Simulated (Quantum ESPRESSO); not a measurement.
Consider ZrC, space group Fm-3m.

```xyz
2
Lattice="-2.3549 0.0000 2.3549 0.0000 2.3549 2.3549 -2.3549 2.3549 0.0000" Properties=species:S:1:pos:R:3 pbc="T T T"
Zr   -2.3549    2.3549    2.3549
C     0.0000    0.0000    0.0000
```

Level of theory: DFT PBE, scalar-relativistic, plane waves, PseudoDojo norm-conserving pseudopotentials, in Quantum ESPRESSO 7.5. Settings: cutoff 82 Ry, 16×16×16 k-mesh, Marzari-Vanderbilt occupations, smearing width 0.02 Ry, acoustic sum rule “simple”.

Unit eigenvectors of the mass-weighted matrix after the sum rule; no LO-TO term.

The database entry behind the starting cell differs from later determinations by our own check (an axis about 0.7 % long against later determinations), so it need not match the best structure at ambient conditions.

**Question.** What does the calculation give for the vibrational modes at Γ?

2 atoms give 6 modes, of which three are translations at zero and 3 are optical. In the optical mode the centre of mass rests, so C takes the share M(Zr)/(M(C) + M(Zr)) = 88 % of the kinetic energy. The highest mode in this list at Γ lies at 417.6 cm⁻¹.

The modes at Γ (shares of kinetic energy by element, %):

```tsv
mode	frequency (cm⁻¹)	symmetry	Zr %	C %
1	0.0	acoustic	88	12
2	0.0	acoustic	88	12
3	0.0	acoustic	88	12
4	417.6	T1u	12	88
5	417.6	T1u	12	88
6	417.6	T1u	12	88
```

Displacements in mode 5 (417.6 cm⁻¹), the largest set to 1:
```
Zr1  0.00  0.00 -0.13
C2   0.00  0.00  1.00
```

Wall times in the study that this comes from, which may hold more runs than are used here (PBE, ZrC, 2 atoms, k-mesh 16×16×16, cutoff 82 Ry), on shared hosts:

| program | run | hardware | wall time |
| --- | --- | --- | --- |
| Quantum ESPRESSO's pw.x | SCF | 4 MPI ranks of Arm Neoverse V1 | 33 s |
| Quantum ESPRESSO's ph.x | phonons by linear response | 4 MPI ranks of Arm Neoverse V1 | 4.3 min |
| Quantum ESPRESSO's dynmat.x | zone-centre modes, IR and Raman | 1 thread of Arm Neoverse V1 | 0.46 s |

Each time is that of one step. Some steps read the files of earlier runs, which need not all be listed here.

[Host names and launcher messages were left out of these logs when they were recorded.]

[Logs are printed without paths, hosts, clocks, repeated set-up lines and the standing remarks that a program may print on its own settings, such as how far it seeks lower states.]

[Hosts, paths, dates, database ids (printed as entryN), source tags and the programs' standing remarks are cut or masked in the printed files.]
